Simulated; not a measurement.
System: ThP, space group Fm-3m.

It takes space group Fm-3m (No. 225, cubic). Conventional cell: a = 5.824 Å, b = 5.824 Å, c = 5.824 Å, α = 90.00°, β = 90.00°, γ = 90.00°. Nearest to Th lie 6 P at 2.91 Å. P has 6 Th at 2.91 Å nearest. Farther neighbours are not listed.

```xyz
2
Lattice="0.0000 2.9120 2.9120 2.9120 0.0000 2.9120 2.9120 2.9120 0.0000" Properties=species:S:1:pos:R:3 pbc="T T T"
Th    2.9120    2.9120    2.9120
P     0.0000    0.0000    0.0000
```

Computed with an electronic-structure code: DFT PBE, scalar-relativistic, plane waves, norm-conserving pseudopotentials (unnamed code's own file for Th). Run with cutoff 950 eV, 12×12×12 k-mesh, Methfessel-Paxton occupations, smearing width 0.2 eV, search for lower states off, 3×3×3 q-mesh, PAW set nc.

Phonopy on the run's constants, 17x17x17 mesh, Gaussian sigma 2.3 cm⁻¹.

Predict the modes against wavenumber.

The top quarter of the spectrum is 96 % motion of P, the lightest element. The modes (P) has its highest peak at 273 cm⁻¹.

The modes has structure finer than the step of the table below, so its rows give means over 10 cm⁻¹, whole bins alone (the curve runs from -10 to 316 cm⁻¹). Peaks (cm⁻¹: height): P 273.3: 0.204; Th 94.7: 0.0924, 271.2: 0.0117.

Table of modes by wavenumber; means over each step; values in 1/cm⁻¹/cell:

```
wavenumber (cm⁻¹)        P       Th
                0   6.2e-6   5.1e-5
               10   1.9e-5   1.5e-4
               20   9.4e-5   7.2e-4
               30   2.5e-4  0.00201
               40   4.2e-4  0.00354
               50   7.1e-4  0.00654
               60  0.00112   0.0115
               70  0.00195   0.0231
               80  0.00332   0.0490
               90  0.00350   0.0852
              100  0.00102   0.0678
              110   3.0e-4   0.0367
              120   3.0e-6   9.3e-4
              130        0        0
              140        0        0
              150        0        0
              160        0        0
              170        0        0
              180        0        0
              190        0        0
              200        0        0
              210        0        0
              220        0        0
              230        0        0
              240        0        0
              250        0        0
              260  0.00165   1.3e-4
              270    0.134  0.00778
              280   0.0903  0.00389
              290   0.0566   9.1e-4
              300  0.00495   2.3e-5
              310   1.1e-6        0
```

Measured cost of this study's runs, whether or not they are used above (PBE, ThP, cutoff 950 eV), all on 1 × NVIDIA GB200 (shared by up to 2 runs) with 18 threads of Arm Neoverse V2, shared host:

| run | atoms | k-mesh | q-mesh | third-order supercell | dense mesh | runs | wall time |
| --- | --- | --- | --- | --- | --- | --- | --- |
| SCF | 2 | 6×6×6 | – | – | – | 1 | 0.91 s |
| SCF | 2 | 12×12×12 | – | – | – | 2 | 1 s each |
| DFPT phonons | 2 | 12×12×12 | 3×3×3 | – | – | 1 | 5.7 s |
| finite-displacement phonons and thermal conductivity | 2 in the unit cell | 12×12×12 | 6×6×6 | 3×3×3 | 19×19×19 | 1 | 18 min |

[Logs are printed without paths, hosts, clocks, repeated set-up lines and the standing remarks that a program may print on its own settings, such as how far it seeks lower states.]

[Hosts, paths, dates, database ids (printed as entryN), source tags and the programs' standing remarks are cut or masked in the printed files.]

[A step with changed settings may run another functional than the one named; its input shows which.]
